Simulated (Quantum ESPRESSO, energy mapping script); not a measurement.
## CrPdO2: exchange couplings from total energies

Aim: the exchange couplings of CrPdO2 from the energies of a few collinear orders, and the ordering temperature that they give.

Method: PBE with U = 1.75 eV on Cr d, ortho-atomic projectors; plane waves, U on orthogonalised atomic orbitals unless named otherwise, collinear spin, no spin–orbit coupling, in Quantum ESPRESSO 7.5.

## Step 1: Starting point

It takes space group R-3m (No. 166, trigonal). Conventional cell: a = 2.944 Å, b = 2.944 Å, c = 18.058 Å, α = 90.00°, β = 90.00°, γ = 120.00°. Cr has 6 O at 1.97 Å nearest. Nearest to Pd lie 2 O at 2.01 Å. Nearest to O lie 3 Cr at 1.97 Å and 1 Pd at 2.01 Å. Farther neighbours and most contacts between anions are not listed.

The cell comes from a database of computed structures, and need not be the one that the compound takes in experiment.

The U corrects the self-interaction that lets semilocal functionals spread d and f electrons too far. Its value here is typed, not computed. These runs use Quantum ESPRESSO.

## Step 2: Run 1 (parallel; cell A, 8 atoms)

The parallel order is the zero of energy for this cell and mesh.

The potential files are GBRV's for PBE; pw.x takes the functional from them.

The input, pw.in:

```
&control
  calculation = 'scf'
  prefix = 'pw'
  outdir = './tmp/'
  pseudo_dir = './pseudo/'
  verbosity = 'low'
/
&system
  ibrav = 0
  nat = 8
  ntyp = 3
  ecutwfc = 45
  ecutrho = 360
  nbnd = 64
  occupations = 'smearing'
  smearing = 'fd'
  degauss = 0.00367493
  nspin = 2
  starting_magnetization(1) = 0.2143
/
&electrons
  conv_thr = 2.0e-08
  electron_maxstep = 120
  mixing_beta = 0.3
  mixing_mode = 'plain'
/
ATOMIC_SPECIES
  Cr 51.9961 Cr.upf
  Pd 106.4200 Pd.upf
  O 15.9990 O.upf
CELL_PARAMETERS angstrom
  -1.47205629 2.54967629 0.00000000
  -4.41616887 -2.54967629 0.00000000
  1.47205629 0.84989209 6.01939764
ATOMIC_POSITIONS crystal
  Cr 0.50000000 0.00000000 0.50000000
  Cr 0.00000000 0.50000000 0.50000000
  Pd 0.50000000 0.50000000 0.00000000
  Pd 0.00000000 0.00000000 0.00000000
  O 0.50000000 0.38867409 0.66602227
  O 0.00000000 0.88867409 0.66602227
  O 0.50000000 0.61132591 0.33397773
  O 0.00000000 0.11132591 0.33397773
K_POINTS automatic
  10 6 5 0 0 0
HUBBARD {ortho-atomic}
U Cr-3d 1.75
```

Launch:

```sh
$ OMP_NUM_THREADS=1 mpirun -n 4 pw.x -nk 4 -in pw.in > pw.out
```

Log:

```text
Program PWSCF v.7.5 starts
[...]
unit-cell volume          =     609.8445 (a.u.)^3
     number of atoms/cell      =            8
[...]
number of electrons       =        84.00
     number of Kohn-Sham states=           64
     kinetic-energy cutoff     =      45.0000  Ry
     charge density cutoff     =     360.0000  Ry
     scf convergence threshold =      2.0E-08
[...]
Exchange-correlation= SLA  PW   PBE  PBE
[...]
Hubbard projectors: ortho-atomic
     Hubbard parameters of DFT+U (Dudarev formulation) in eV:
[...]
atomic species   magnetization
[...]
4 Sym. Ops., with inversion, found
[...]
number of k points=    96  Fermi-Dirac smearing, width (Ry)=  0.0037
[...]
Number of occupied Hubbard levels =    6.8000
     Atomic wfc used for Hubbard projectors are orthogonalized
[...]
iteration #  1     ecut=    45.00 Ry     beta= 0.30
[...]
Number of occupied Hubbard levels =   16.0417
[...]
total energy              =    -846.26332191 Ry
     estimated scf accuracy    <      72.53986544 Ry
     total magnetization       =     3.80 Bohr mag/cell
     absolute magnetization    =     4.17 Bohr mag/cell
     iteration #  2     ecut=    45.00 Ry     beta= 0.30
[...]
total energy              =    -872.32303950 Ry
     estimated scf accuracy    <     146.89231624 Ry
     total magnetization       =     0.59 Bohr mag/cell
     absolute magnetization    =     0.67 Bohr mag/cell
     iteration #  3     ecut=    45.00 Ry     beta= 0.30
[...]
total energy              =    -879.43874790 Ry
     estimated scf accuracy    <      31.88498222 Ry
     total magnetization       =     0.00 Bohr mag/cell
     absolute magnetization    =     0.48 Bohr mag/cell
     iteration #  4     ecut=    45.00 Ry     beta= 0.30
[...]
total energy              =    -872.82138640 Ry
     estimated scf accuracy    <      23.01510637 Ry
     total magnetization       =     0.14 Bohr mag/cell
     absolute magnetization    =     1.02 Bohr mag/cell
     iteration #  5     ecut=    45.00 Ry     beta= 0.30
[...]
total energy              =    -873.68346316 Ry
     estimated scf accuracy    <      83.76628499 Ry
     total magnetization       =     1.35 Bohr mag/cell
     absolute magnetization    =     2.02 Bohr mag/cell
     iteration #  6     ecut=    45.00 Ry     beta= 0.30
[...]
total energy              =    -877.62984060 Ry
     estimated scf accuracy    <       1.37675629 Ry
     total magnetization       =     4.01 Bohr mag/cell
     absolute magnetization    =     4.56 Bohr mag/cell
     iteration #  7     ecut=    45.00 Ry     beta= 0.30
[...]
total energy              =    -877.56871900 Ry
     estimated scf accuracy    <       4.72979454 Ry
     total magnetization       =     3.57 Bohr mag/cell
     absolute magnetization    =     3.78 Bohr mag/cell
     iteration #  8     ecut=    45.00 Ry     beta= 0.30
[...]
total energy              =    -877.28886735 Ry
     estimated scf accuracy    <       2.01381563 Ry
     total magnetization       =     4.00 Bohr mag/cell
     absolute magnetization    =     4.35 Bohr mag/cell
     iteration #  9     ecut=    45.00 Ry     beta= 0.30
[...]
total energy              =    -877.65357593 Ry
     estimated scf accuracy    <       1.00324778 Ry
     total magnetization       =     5.59 Bohr mag/cell
     absolute magnetization    =     5.73 Bohr mag/cell
     iteration # 10     ecut=    45.00 Ry     beta= 0.30
[...]
total energy              =    -877.59152210 Ry
     estimated scf accuracy    <       0.97294346 Ry
     total magnetization       =     5.59 Bohr mag/cell
     absolute magnetization    =     5.73 Bohr mag/cell
[...]
total energy              =    -877.66094012 Ry
[...]
iteration # 25     ecut=    45.00 Ry     beta= 0.30
[...]
total energy              =    -877.66094651 Ry
     estimated scf accuracy    <       0.00000638 Ry
     total magnetization       =     5.84 Bohr mag/cell
     absolute magnetization    =     6.17 Bohr mag/cell
     iteration # 26     ecut=    45.00 Ry     beta= 0.30
[...]
total energy              =    -877.66094804 Ry
     estimated scf accuracy    <       0.00000103 Ry
     total magnetization       =     5.84 Bohr mag/cell
     absolute magnetization    =     6.17 Bohr mag/cell
     iteration # 27     ecut=    45.00 Ry     beta= 0.30
[...]
total energy              =    -877.66094831 Ry
     estimated scf accuracy    <       0.00000016 Ry
     total magnetization       =     5.84 Bohr mag/cell
     absolute magnetization    =     6.17 Bohr mag/cell
     iteration # 28     ecut=    45.00 Ry     beta= 0.30
[...]
total energy              =    -877.66094834 Ry
     estimated scf accuracy    <       0.00000003 Ry
     total magnetization       =     5.84 Bohr mag/cell
     absolute magnetization    =     6.17 Bohr mag/cell
     iteration # 29     ecut=    45.00 Ry     beta= 0.30
[...]
Magnetic moment per site  (integrated on atomic sphere of radius R)
     atom   1 (R=0.276)  charge= 10.8992  magn=  2.4178
     atom   2 (R=0.276)  charge= 10.8992  magn=  2.4178
     atom   3 (R=0.282)  charge= 12.0007  magn= -0.0064
     atom   4 (R=0.282)  charge= 12.0007  magn= -0.0065
     atom   5 (R=0.276)  charge=  5.4907  magn= -0.0145
     atom   6 (R=0.276)  charge=  5.4907  magn= -0.0145
     atom   7 (R=0.276)  charge=  5.4907  magn= -0.0145
     atom   8 (R=0.276)  charge=  5.4907  magn= -0.0145
     End of self-consistent calculation
     =================== HUBBARD OCCUPATIONS ===================
     ------------------------ ATOM    1 ------------------------
     Tr[ns(  1)] (up, down, total) =   3.57731  0.62502  4.20233
     Atomic magnetic moment for atom   1 =   2.95230
     SPIN  1
     eigenvalues:
       0.325  0.325  0.974  0.975  0.978
     eigenvectors (columns):
      -0.000  0.000 -0.000 -0.032 -0.999
      -0.695  0.401 -0.298 -0.516  0.017
      -0.401 -0.695  0.516 -0.298  0.010
      -0.298 -0.516 -0.695  0.401 -0.013
      -0.516  0.298  0.401  0.695 -0.022
     occupation matrix ns (before diag.):
       0.978 -0.000 -0.000 -0.000 -0.000
      -0.000  0.556 -0.000 -0.000 -0.311
      -0.000 -0.000  0.556 -0.311 -0.000
      -0.000 -0.000 -0.311  0.743  0.000
[...]
SPIN  2
     eigenvalues:
[...]
eigenvectors (columns):
[...]
occupation matrix ns (before diag.):
[...]
------------------------ ATOM    2 ------------------------
     Tr[ns(  2)] (up, down, total) =   3.57732  0.62502  4.20234
     Atomic magnetic moment for atom   2 =   2.95230
     SPIN  1
     eigenvalues:
[...]
eigenvectors (columns):
[...]
occupation matrix ns (before diag.):
[...]
SPIN  2
     eigenvalues:
[...]
eigenvectors (columns):
[...]
occupation matrix ns (before diag.):
       0.053  0.000  0.000 -0.000 -0.000
       0.000  0.160 -0.000 -0.000  0.072
       0.000 -0.000  0.160  0.072 -0.000
      -0.000 -0.000  0.072  0.126 -0.000
      -0.000  0.072 -0.000 -0.000  0.126
     Number of occupied Hubbard levels =    8.4047
     Number of k-points >= 100: set verbosity='high' to print the bands.
     the Fermi energy is    13.2420 ev
!    total energy              =    -877.66094834 Ry
     estimated scf accuracy    <       0.00000001 Ry
     smearing contrib. (-TS)   =      -0.00097059 Ry
     internal energy E=F+TS    =    -877.65997775 Ry
     The total energy is F=E-TS. E is the sum of the following terms:
     one-electron contribution =    -319.26649706 Ry
     hartree contribution      =     212.24287047 Ry
     xc contribution           =    -137.14491621 Ry
     ewald contribution        =    -633.62375290 Ry
     Hubbard energy            =       0.13231794 Ry
     total magnetization       =     5.84 Bohr mag/cell
     absolute magnetization    =     6.17 Bohr mag/cell
     convergence has been achieved in  29 iterations
=------------------------------------------------------------------------------=
   JOB DONE.
=------------------------------------------------------------------------------=
```

It took 7.5 min on 4 MPI ranks of Arm Neoverse V2, shared host; peak memory 1.4 GiB; 30 min of CPU time.

Spin moment in the sphere by atom:

```tsv
atom	spin moment in the sphere (μB)
Cr1	2.42
Cr2	2.42
Pd3	-0.01
Pd4	-0.01
O5	-0.01
O6	-0.01
O7	-0.01
O8	-0.01
```

The run ends ferromagnetic.

## Step 3: Run 2 (compensated +−; cell A, 8 atoms)

This order reverses 4 of the 6 neighbours at 2.94 Å and 4 of the 6 neighbours at 6.25 Å, counted for an average magnetic atom.

pw.in: that of step 2 with these lines changed.

```diff
@@ -10,6 +10,6 @@
   nat = 8
-  ntyp = 3
+  ntyp = 4
   ecutwfc = 45
   ecutrho = 360
-  nbnd = 64
+  nbnd = 61
   occupations = 'smearing'
@@ -19,2 +19,3 @@
   starting_magnetization(1) = 0.2143
+  starting_magnetization(2) = -0.2143
 /
@@ -27,3 +28,4 @@
 ATOMIC_SPECIES
-  Cr 51.9961 Cr.upf
+  Cr1 51.9961 Cr.upf
+  Cr2 51.9961 Cr.upf
   Pd 106.4200 Pd.upf
@@ -35,4 +37,4 @@
 ATOMIC_POSITIONS crystal
-  Cr 0.50000000 0.00000000 0.50000000
-  Cr 0.00000000 0.50000000 0.50000000
+  Cr1 0.50000000 0.00000000 0.50000000
+  Cr2 0.00000000 0.50000000 0.50000000
   Pd 0.50000000 0.50000000 0.00000000
@@ -46,2 +48,3 @@
 HUBBARD {ortho-atomic}
-U Cr-3d 1.75
+U Cr1-3d 1.75
+U Cr2-3d 1.75
```

Log:

```text
[banner, memory and clock lines left out]
Program PWSCF v.7.5 starts
[...]
unit-cell volume          =     609.8445 (a.u.)^3
     number of atoms/cell      =            8
[...]
number of electrons       =        84.00
     number of Kohn-Sham states=           61
     kinetic-energy cutoff     =      45.0000  Ry
     charge density cutoff     =     360.0000  Ry
     scf convergence threshold =      2.0E-08
[...]
Exchange-correlation= SLA  PW   PBE  PBE
[...]
Hubbard projectors: ortho-atomic
     Hubbard parameters of DFT+U (Dudarev formulation) in eV:
[...]
atomic species   magnetization
[...]
4 Sym. Ops., with inversion, found
[...]
number of k points=    96  Fermi-Dirac smearing, width (Ry)=  0.0037
[...]
Number of occupied Hubbard levels =    6.8000
     Atomic wfc used for Hubbard projectors are orthogonalized
[...]
iteration #  1     ecut=    45.00 Ry     beta= 0.30
[...]
Number of occupied Hubbard levels =   16.0717
[...]
total energy              =    -846.10463880 Ry
     estimated scf accuracy    <      72.86071444 Ry
     total magnetization       =     0.00 Bohr mag/cell
     absolute magnetization    =     4.04 Bohr mag/cell
     iteration #  2     ecut=    45.00 Ry     beta= 0.30
[...]
total energy              =    -872.33022833 Ry
     estimated scf accuracy    <     147.47692460 Ry
     total magnetization       =     0.00 Bohr mag/cell
     absolute magnetization    =     0.40 Bohr mag/cell
     iteration #  3     ecut=    45.00 Ry     beta= 0.30
[...]
total energy              =    -879.47850146 Ry
     estimated scf accuracy    <      32.02711317 Ry
     total magnetization       =    -0.00 Bohr mag/cell
     absolute magnetization    =     0.38 Bohr mag/cell
[...]
total energy              =    -877.66393547 Ry
[...]
iteration # 24     ecut=    45.00 Ry     beta= 0.30
[...]
total energy              =    -877.66393555 Ry
     estimated scf accuracy    <       0.00000008 Ry
     total magnetization       =     0.00 Bohr mag/cell
     absolute magnetization    =     6.12 Bohr mag/cell
     iteration # 25     ecut=    45.00 Ry     beta= 0.30
[...]
Magnetic moment per site  (integrated on atomic sphere of radius R)
     atom   1 (R=0.276)  charge= 10.8934  magn=  2.3747
     atom   2 (R=0.276)  charge= 10.8934  magn= -2.3747
     atom   3 (R=0.282)  charge= 12.0013  magn= -0.0121
[...]
atom   7 (R=0.276)  charge=  5.4905  magn=  0.0030
     atom   8 (R=0.276)  charge=  5.4905  magn= -0.0030
     End of self-consistent calculation
     =================== HUBBARD OCCUPATIONS ===================
     ------------------------ ATOM    1 ------------------------
     Tr[ns(  1)] (up, down, total) =   3.55331  0.64815  4.20146
     Atomic magnetic moment for atom   1 =   2.90516
     SPIN  1
     eigenvalues:
       0.312  0.325  0.969  0.972  0.975
     eigenvectors (columns):
      -0.000 -0.012  0.000 -0.990  0.139
      -0.396  0.692 -0.306 -0.080 -0.514
[...]
occupation matrix ns (before diag.):
[...]
SPIN  2
     eigenvalues:
[...]
eigenvectors (columns):
[...]
occupation matrix ns (before diag.):
[...]
------------------------ ATOM    2 ------------------------
     Tr[ns(  2)] (up, down, total) =   0.64816  3.55332  4.20148
     Atomic magnetic moment for atom   2 =  -2.90516
     SPIN  1
     eigenvalues:
[...]
eigenvectors (columns):
[...]
occupation matrix ns (before diag.):
[...]
SPIN  2
     eigenvalues:
[...]
eigenvectors (columns):
[...]
occupation matrix ns (before diag.):
[...]
0.003  0.002 -0.316  0.728  0.007
       0.004 -0.314  0.002  0.007  0.736
     Number of occupied Hubbard levels =    8.4029
     Number of k-points >= 100: set verbosity='high' to print the bands.
     the Fermi energy is    13.2627 ev
!    total energy              =    -877.66393558 Ry
     estimated scf accuracy    <       0.00000001 Ry
     smearing contrib. (-TS)   =      -0.00098955 Ry
     internal energy E=F+TS    =    -877.66294603 Ry
     The total energy is F=E-TS. E is the sum of the following terms:
     one-electron contribution =    -319.17855836 Ry
     hartree contribution      =     212.12683329 Ry
     xc contribution           =    -137.12244653 Ry
     ewald contribution        =    -633.62375290 Ry
     Hubbard energy            =       0.13497847 Ry
     total magnetization       =     0.00 Bohr mag/cell
     absolute magnetization    =     6.12 Bohr mag/cell
     convergence has been achieved in  25 iterations
```

The job ended after 6.3 min (4 MPI ranks; peak memory 1.4 GiB; 25 min of CPU time).

Spin moment in the sphere by atom:

```tsv
atom	spin moment in the sphere (μB)
Cr1	2.37
Cr2	-2.37
Pd3	-0.01
Pd4	0.01
O5	0.00
O6	0.00
O7	0.00
O8	0.00
```

The run ends antiferromagnetic, 20.26 meV a magnetic atom below the parallel order of its cell (energies taken at zero occupation width, not the printed F).

## Step 4: Parallel start in cell B (8 atoms)

The parallel order again, as the reference for this cell.

This run holds the same structure in another cell (α 105.8 → 97.8°, β 90.0 → 103.6°).

The input, pw.in:

```
&control
  calculation = 'scf'
  prefix = 'pw'
  outdir = './tmp/'
  pseudo_dir = './pseudo/'
  verbosity = 'low'
/
&system
  ibrav = 0
  nat = 8
  ntyp = 3
  ecutwfc = 45
  ecutrho = 360
  nbnd = 64
  occupations = 'smearing'
  smearing = 'fd'
  degauss = 0.00367493
  nspin = 2
  starting_magnetization(1) = 0.2143
/
&electrons
  conv_thr = 2.0e-08
  electron_maxstep = 120
  mixing_beta = 0.3
  mixing_mode = 'plain'
/
ATOMIC_SPECIES
  Cr 51.9961 Cr.upf
  Pd 106.4200 Pd.upf
  O 15.9990 O.upf
CELL_PARAMETERS angstrom
  -2.94411258 0.00000000 0.00000000
  0.00000000 5.09935257 0.00000000
  1.47205629 -0.84989209 -6.01939764
ATOMIC_POSITIONS crystal
  Cr 0.25000000 0.75000000 0.50000000
  Cr 0.75000000 0.25000000 0.50000000
  Pd 0.00000000 0.00000000 0.00000000
  Pd 0.50000000 0.50000000 0.00000000
  O 0.66698886 0.55566295 0.33397773
  O 0.16698886 0.05566296 0.33397773
  O 0.83301114 0.94433705 0.66602227
  O 0.33301114 0.44433704 0.66602227
K_POINTS automatic
  10 6 10 0 0 0
HUBBARD {ortho-atomic}
U Cr-3d 1.75
```

Log:

```text
[banner, memory and clock lines left out]
Program PWSCF v.7.5 starts
[...]
unit-cell volume          =     609.8445 (a.u.)^3
     number of atoms/cell      =            8
[...]
number of electrons       =        84.00
     number of Kohn-Sham states=           64
     kinetic-energy cutoff     =      45.0000  Ry
     charge density cutoff     =     360.0000  Ry
[...]
The total energy is F=E-TS. E is the sum of the following terms:
     one-electron contribution =    -319.26650152 Ry
     hartree contribution      =     212.24283785 Ry
     xc contribution           =    -137.14489046 Ry
     ewald contribution        =    -633.62375331 Ry
     Hubbard energy            =       0.13232504 Ry
     total magnetization       =     5.84 Bohr mag/cell
     absolute magnetization    =     6.17 Bohr mag/cell
     convergence has been achieved in  29 iterations
[key lines of the parts left out:]
!    total energy              =    -877.66095047 Ry
the Fermi energy is    13.2410 ev
```

Wall time 13 min (4 MPI ranks); peak memory 1.9 GiB; 52 min of CPU time.

The run ends ferromagnetic. For each magnetic atom its energy differs from the parallel run of the first cell by -0.02 meV, an error that one common reference would have brought in.

## Step 5: Run 4 (compensated +−; cell B, 8 atoms)

This order reverses 4 of the 6 neighbours at 2.94 Å and 2 of the 6 neighbours at 6.25 Å, counted for an average magnetic atom.

pw.in: that of step 4 with these lines changed.

```diff
@@ -10,6 +10,6 @@
   nat = 8
-  ntyp = 3
+  ntyp = 4
   ecutwfc = 45
   ecutrho = 360
-  nbnd = 64
+  nbnd = 61
   occupations = 'smearing'
@@ -19,2 +19,3 @@
   starting_magnetization(1) = 0.2143
+  starting_magnetization(2) = -0.2143
 /
@@ -27,3 +28,4 @@
 ATOMIC_SPECIES
-  Cr 51.9961 Cr.upf
+  Cr1 51.9961 Cr.upf
+  Cr2 51.9961 Cr.upf
   Pd 106.4200 Pd.upf
@@ -35,4 +37,4 @@
 ATOMIC_POSITIONS crystal
-  Cr 0.25000000 0.75000000 0.50000000
-  Cr 0.75000000 0.25000000 0.50000000
+  Cr1 0.25000000 0.75000000 0.50000000
+  Cr2 0.75000000 0.25000000 0.50000000
   Pd 0.00000000 0.00000000 0.00000000
@@ -46,2 +48,3 @@
 HUBBARD {ortho-atomic}
-U Cr-3d 1.75
+U Cr1-3d 1.75
+U Cr2-3d 1.75
```

Log:

```text
[banner, memory and clock lines left out]
Program PWSCF v.7.5 starts
[...]
unit-cell volume          =     609.8445 (a.u.)^3
     number of atoms/cell      =            8
[...]
number of electrons       =        84.00
     number of Kohn-Sham states=           61
     kinetic-energy cutoff     =      45.0000  Ry
     charge density cutoff     =     360.0000  Ry
[...]
The total energy is F=E-TS. E is the sum of the following terms:
     one-electron contribution =    -319.17589847 Ry
     hartree contribution      =     212.12107365 Ry
     xc contribution           =    -137.12021011 Ry
     ewald contribution        =    -633.62375331 Ry
     Hubbard energy            =       0.13535117 Ry
     total magnetization       =     0.00 Bohr mag/cell
     absolute magnetization    =     6.07 Bohr mag/cell
     convergence has been achieved in  28 iterations
[key lines of the parts left out:]
!    total energy              =    -877.66442154 Ry
the Fermi energy is    13.2682 ev
```

Elapsed: 12 min, on 4 MPI ranks; peak memory 1.9 GiB.

The run ends antiferromagnetic, 23.56 meV a magnetic atom below the parallel order of its cell (energies taken at zero occupation width, not the printed F).

(Continued in part 2 of 2.)

[Logs and program files are shortened in this print: banners, set-up blocks, solver, clock and traceback lines can be left out without a mark of their own.]

[Logs are printed without paths, hosts, clocks, repeated set-up lines and the standing remarks that a program may print on its own settings, such as how far it seeks lower states.]

[Hosts, paths, dates, database ids (printed as entryN), source tags and the programs' standing remarks are cut or masked in the printed files.]

[Where a cell is said to come from a database of computed structures, the database is the Materials Project.]
